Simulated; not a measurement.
# SiC (F-43m): Sc_Si, q = 0, part 2 of 2

How does the lattice of SiC (F-43m) respond to Sc_Si at charge 0, and which states lie at the filling edge? The model is a cell of 54 host atoms with 1 Si taken out and 1 Sc put in.

Plane-wave PAW DFT, r2SCAN; relaxation and single points of a defect supercell.

So far: Set-up; Geometry, r2SCAN.

### Step 2. Geometry, r2SCAN (continued)

Level of this step: plane-wave PAW DFT, r2SCAN; relaxation of all atoms of a defect supercell; PAW set soft_1.

The steps of the relaxation:

```
step  energy less that of the first step (eV)  largest force component (eV/Å)
   1                                   0.0000                          4.9850
   2                                  -3.4750                          1.7974
   3                                  -4.0701                          0.9613
   4                                  -4.1767                          0.4114
   5                                  -4.1704                          1.0674
   6                                  -4.2271                          0.0854
   7                                  -4.2295                          0.0281
   8                                  -4.2298                          0.0051
```

Relaxation step 5 was tried and not accepted.

The atoms that moved most (Å, from the sites as typed, ahead of the random displacement, the mean shift of all atoms taken out):

```
atom      dx      dy      dz  length
 C30  -0.194   0.193  -0.194   0.336
 C36   0.103   0.090   0.103   0.172
 C34  -0.088  -0.099   0.100   0.166
 C18   0.099  -0.099  -0.088   0.165
Sc35  -0.053   0.057  -0.052   0.094
Si47  -0.039   0.038   0.020   0.058
Si29  -0.038  -0.023  -0.038   0.058
Si25   0.020   0.038  -0.039   0.058
```

The largest force component ends at 0.0051 eV/Å, within the tolerance of 0.02 eV/Å. The energy fell by 4.23 eV, counted from the randomly displaced start.

Neighbours of Sc35 at the end:

```
atom  distance (Å)
 C34         2.087
 C18         2.087
 C36         2.088
 C30         2.128
Si47         3.059
Si25         3.059
Si29         3.061
Si53         3.091
Si31         3.092
Si51         3.093
Si13         3.094
Si33         3.095
Si17         3.096
```

### Step 3. Single point on the relaxed structure

This run also reports how far each state near the gap is spread, and the spin density at the nuclei.

The input, q0_M1.point/input.yaml:

```yaml
crystal:
  checkpoint: "../q0_M1.relax.run"
  host: checkpoint
basis:
  ecutwfc: 500
  xc_grid: 2
hamiltonian:
  xc: r2scan
  pseudopotentials: { kind: paw, paw: { folder: soft_1 } }
kpoints:
  mp_grid: { grid: [2, 2, 2], shift: [0.5, 0.5, 0.5] }
magnetization:
  spin_polarized: true
  initial_magnetization: 1
  spin_locking: { lock_magnetization: hard }
scf:
  occupations: { method: fixed }
  max_iter: 80
output:
  forces: true
  eigenvalues: true
  charged_corrections:
    epsilon: 7.06
    static_epsilon: 10.43
    defect_position: [0.333333, 0.666667, 0.666667]
  eigenstates: { localisation: true }
  populations: true
  efg: {}
checkpoint:
  read: "../q0_M1.relax.run"
  write: "../q0_M1.point.run"
  compress: false
  write_wavefunctions: false
  write_every: 100000
```

The run is started by

```bash
> dft run input.yaml --threads 4 --pin off --max-ram 7536MiB --backend cpu --events-out ev --progress --plain --runs-dir out
```

Numbers of over 12 decimals in the logs are rounded to 6 here.

The log of the run:

```text
[...]
crystal.checkpoint: the structure is that of <dir>, a `relax` run, at its step 8: its result, under r2scan at a charge of 0 e; 54 atoms read, 0 with a starting moment; crystal.structure_sha256 for this input is
[...]
Crystal: 54 atoms, lattice volume = 558.142 Å³
Basis set: ecut = 500 eV, 14163 PW (Γ), exchange–correlation on 144×144×144 points (8 copies of the dense FFT grid, shifted against one another)
Bands: 166, of which v1, the nominal top of the filled ones, is band 112 counted from 1 (111 counted from 0)
Symmetry: 1 space group operations
[...]
k-points: 4 of 8 (time reversal used)
[...]
Stability of the state it starts from, as read at its close in the collinear treatment: not read, because the mixer in use, unlike msr1, does not test its closes by its own steps (another_mixer); its run was given moments
Starting moments: Σ|m| = 1 μB on 54 of 54 sites; this step starts from the density that it was given
[...]
SCF iter   1: F=—  HF=-25564.400549 eV  |F-HF|=—  |Δ(HF+E_count)|=         —  Δρ=3.47e-7 (↑2.97e-7 ↓3.47e-7)  dr2=1.72e-9  dr2_τ=1.15e-11  dr2_m=1.93e-11  M=1.000 μB ∫|m|=1.162 μB  β_m=1.20  ethr=2.44e-12  ⟨swp⟩=3.5  Hψ=3118  notcnv=0
[...]
SCF iter   2: F=-25564.400549 eV  HF=-25564.400549 eV  |F-HF|=2.62e-10  |Δ(HF+E_count)|=  3.35e-10  Δρ=2.41e-7 (↑2.27e-7 ↓2.41e-7)  dr2=8.60e-10  dr2_τ=5.74e-12  dr2_m=2.00e-12  M=1.000 μB ∫|m|=1.162 μB  ethr=1.00e-12  ⟨swp⟩=2.0  Hψ=2213  notcnv=0
SCF 1 converged in 2 iterations: F = -25564.400549 eV  dr2 = 8.60e-10
[...]
this state was not tested for a lower state beside it, because the mixer in use, unlike msr1, does not test its closes by its own steps (another_mixer; see scf.mixing.algorithm and scf.lower_state_search)
SCF converged after 2 iterations
Magnetization: 1.0000 μB (112.0000 up, 111.0000 down)
Absolute magnetization: 1.1639 μB (∫|ρ↑−ρ↓|, with the PAW one-centre terms)
[...]
Per-site moments (μB) at R_I (Å): [(-4.813046705913533e-5, 0.777196), (0.000782751, 0.777373), (-3.6795567425529776e-5, 0.777166), [... 51 left out ...]
Free energy (F): -25564.400549 eV
[...]
Internal energy: -25564.400549 eV  (E = F + TS)
E sigma→0 (E₀):  -25564.400549 eV
Fermi energy:    9.686538 (↑ 9.591201, ↓ 9.686538) eV
[...]
--- Forces (eV/Å), atoms counted from 1 ---
  atom   1  Si     0.00014060     0.00021919    -0.00171700
  atom   2  C     -0.00071797     0.00037791     0.00048469
  [... 2 atoms left out ...]
  atom   5  Si     0.00001091    -0.00127833    -0.00188652
  [... 7 atoms left out ...]
  atom  13  Si     0.00400515    -0.00319631    -0.00248544
  [... 3 atoms left out ...]
  atom  17  Si     0.00196859    -0.00337654    -0.00094066
  atom  18  C     -0.00331387     0.00114945     0.00506312
  [... 2 atoms left out ...]
  atom  21  Si    -0.00142404    -0.00052106    -0.00015987
  [... 1 atom left out ...]
  atom  23  Si     0.00031104    -0.00084916     0.00014727
  [... 6 atoms left out ...]
  atom  30  C     -0.00171444     0.00158866     0.00384696
  [... 3 atoms left out ...]
  atom  34  C     -0.00012426     0.00096747    -0.00194522
  atom  35  Sc     0.00396942    -0.00442037    -0.00350408
  atom  36  C     -0.00046474     0.00265192     0.00144094
  [... 18 atoms left out ...]
  max |Σ_I F_I| component: 4.61e-3 eV/Å
--- PAW observables at the nuclei: V_zz in 10²¹ V/m², potentials from the cell's mean, atoms counted from 1 ---
  [... 8 lines on atoms farther from the defect left out ...]
  atom   5  Si V_zz =    -1.280848   η = 0.0799   by run symmetry: allowed
            electrostatic potential = -1361.803057 V   contact ρ = 12850.589548 e/Å³   contact ρ_s (e/Å³): all electrons +0.001029, valence +0.000759
  [... 14 lines on atoms farther from the defect left out ...]
  atom  13  Si V_zz =    +1.139742   η = 0.5023   by run symmetry: allowed
[...]
atom  17  Si V_zz =    +1.095672   η = 0.4605   by run symmetry: allowed
[...]
atom  18  C  V_zz =    -1.737241   η = 0.0177   by run symmetry: allowed
[...]
atom  21  Si V_zz =    -1.281649   η = 0.0805   by run symmetry: allowed
[...]
atom  23  Si V_zz =    -1.296636   η = 0.0674   by run symmetry: allowed
[...]
atom  30  C  V_zz =    +1.857400   η = 0.0172   by run symmetry: allowed
[...]
atom  34  C  V_zz =    -1.737906   η = 0.0177   by run symmetry: allowed
[...]
atom  35  Sc V_zz =    +2.167060   η = 0.0780   by run symmetry: allowed
[...]
atom  36  C  V_zz =    -1.607259   η = 0.0019   by run symmetry: allowed
[...]
--- Band table (eV; the first three rows and the last of 8) ---
[...]
[... further k-points left out ...]
--- Löwdin populations: 54 sites ---
  site symbol       q [e]    m [muB]
     0     Si      2.9491    -0.0002
     1      C      4.9703     0.0013
  [... 2 atoms left out ...]
     4     Si      2.9436     0.0010
  [... 7 atoms left out ...]
    12     Si      2.9483    -0.0013
  [... 3 atoms left out ...]
    16     Si      2.9472    -0.0012
    17      C      5.0024     0.0422
  [... 2 atoms left out ...]
    20     Si      2.9436     0.0009
  [... 1 atom left out ...]
    22     Si      2.9429    -0.0001
  [... 6 atoms left out ...]
    29      C      4.8552     0.5075
  [... 3 atoms left out ...]
    33      C      5.0022     0.0426
    34     Sc     10.0513     0.1324
    35      C      5.0004     0.0542
  [... 18 atoms left out ...]
  spilling = 0.009791 (of n_electrons = 223.000000)
```

Elapsed: 43 s, on 4 threads of Arm Neoverse V2, shared host; peak memory 2.8 GiB.

From eigenstates.tsv, first k-point; energies on the run's zero. The participation number counts the atoms that a state is spread over, of 54; bands count from 0.

```
spin  band  energy (eV)  occupation  participation  largest share on  share
down   105        8.788        1.00           35.5               C12   0.06
down   106        8.812        1.00           36.4               C16   0.06
down   107        9.229        1.00           32.0               C18   0.06
down   108        9.297        1.00           36.4               C10   0.05
down   109        9.410        1.00            8.4               C36   0.29
down   110        9.587        1.00           12.7               C18   0.16
down   111       10.072        0.00            6.2               C30   0.35
down   112       12.346        0.00           47.8              Sc35   0.05
down   113       12.427        0.00           49.5              Sc35   0.04
down   114       12.436        0.00           49.5              Sc35   0.04
down   115       12.985        0.00           33.8              Sc35   0.12
  up   106        8.769        1.00           35.5               C28   0.06
  up   107        9.084        1.00           21.6               C30   0.14
  up   108        9.197        1.00           29.0               C18   0.08
  up   109        9.262        1.00           10.0               C36   0.27
  up   110        9.420        1.00           34.2              Sc35   0.06
  up   111        9.517        1.00           15.5               C34   0.14
  up   112       12.319        0.00           47.0              Sc35   0.05
  up   113       12.397        0.00           48.4              Sc35   0.05
  up   114       12.415        0.00           49.1              Sc35   0.04
  up   115       12.953        0.00           31.0              Sc35   0.13
  up   116       13.018        0.00           31.6              Sc35   0.13
```

Under r2SCAN at the first k-point of a 2×2×2 shifted mesh, the highest filled state is spin down, spread over 13 of 54 atoms, and the lowest empty one, 0.48 eV above it, is spin down, spread over 6 of 54 atoms.

Valence electrons by atom (Löwdin), nearest atoms first, with the excess over far atoms of the same element, which can also hold differences between inequivalent host sites (the log counts sites from 0):

```
atom  distance from the centre (Å)  electrons  excess
Sc35                          0.10     10.051       -
 C18                          2.04      5.002   0.037
 C34                          2.06      5.002   0.037
 C36                          2.06      5.000   0.035
 C30                          2.23      4.855  -0.110
 Si5                          3.07      2.944  -0.003
Si23                          3.08      2.943  -0.004
Si21                          3.08      2.944  -0.003
```

The largest moments in the atoms' spheres: C30 0.30, Sc35 0.08, C24 0.05, C20 0.05, C42 0.05, C36 0.03 μB.

Contact couplings A = (2/3) μ0 ge μB gN μN ρs / (2S h), for each element's most abundant magnetic isotope:

```
atom  isotope  distance from the centre (Å)  contact spin density (e/Å³)  A (MHz)
Sc35     45Sc                          0.10                        0.446     71.9
 C30      13C                          2.23                        0.429     71.4
Si29     29Si                          3.14                       -0.193     25.4
Si47     29Si                          3.15                       -0.189     24.9
Si25     29Si                          3.14                       -0.189     24.9
 C24      13C                          4.74                       0.0642     10.7
 C20      13C                          4.74                       0.0607     10.1
 C42      13C                          4.73                       0.0604     10.1
Si19     29Si                          5.33                      -0.0529      7.0
Si41     29Si                          5.32                      -0.0527      6.9
```

From the caveats of place-levels on the r2SCAN run of this state at a 2×2×2 shifted mesh, each cut to its opening words:

- charge 0 (1 μB): its alignment with the host at atomic sites is doubtful: the mean over the far sites moves by +0.0747 eV from their farther parts to their nearer, more than [...]
- charge 0 (1 μB): the far atoms show a dipole or second moment of the defect's charge, for which the correction takes or leaves out 0.116 eV: further moments aren't read, and [...]
- charge 0 (1 μB): flagged: stability check not made

### Step 4. Summary of results

```
charge                                                                 : 0
total moment                                                           : 1.00 μB, locked in the input
energy gained in the first finished relaxation of this state as set up : 4.23 eV, from the randomly displaced start
largest displacement from the ideal sites                              : 0.34 Å
neighbours of Sc35                                                     : C 2.09, C 2.09, C 2.09, C 2.13, Si 3.06, Si 3.06, Si 3.06, Si 3.09, Si 3.09, Si 3.09, Si 3.09, Si 3.10, Si 3.10 Å
move of Sc35 off its site                                              : 0.09 Å
highest filled state at the first k-point                              : spin down, spread over 13 of 54 atoms
lowest empty state at the first k-point                                : 0.48 eV above it, spin down, spread over 6 of 54 atoms
largest moment in an atom's sphere                                     : 0.30 μB on C30
largest contact hyperfine coupling                                     : 72 MHz (45Sc, Sc35)
```

At charge 0 the cell relaxes by 4.23 eV from its start (a figure that depends in part on that start) in its first finished relaxation; after the last one (r2SCAN) atoms stand up to 0.34 Å from the ideal sites; at the first k-point the highest filled state is spread over 13 of 54 atoms and the lowest empty one lies 0.48 eV above it. place-levels (r2SCAN) holds charge 0 at 1 μB, and puts (+1/0) at -0.02 eV and (0/−1) at 0.50 eV above the valence top, with a gap of 1.71 eV. The energy fell by 4.230 eV from the randomly displaced start; against the sites as typed, C30 ends farthest off, by 0.34 Å, once the mean shift is taken out. Keep in mind: r2SCAN makes the gap too small and tends to spread out bound carriers.

[Logs are printed without paths, hosts, clocks, repeated set-up lines and the standing remarks that a program may print on its own settings, such as how far it seeks lower states.]

[Hosts, paths, dates, database ids (printed as entryN), source tags and the programs' standing remarks are cut or masked in the printed files.]

[A defect's name tells the site on which it was built; relaxed atoms can leave that site.]

[For some hosts the program warned that the k-mesh of the response run may be too coarse for force constants and the static dielectric constant; such warnings are not shown here.]
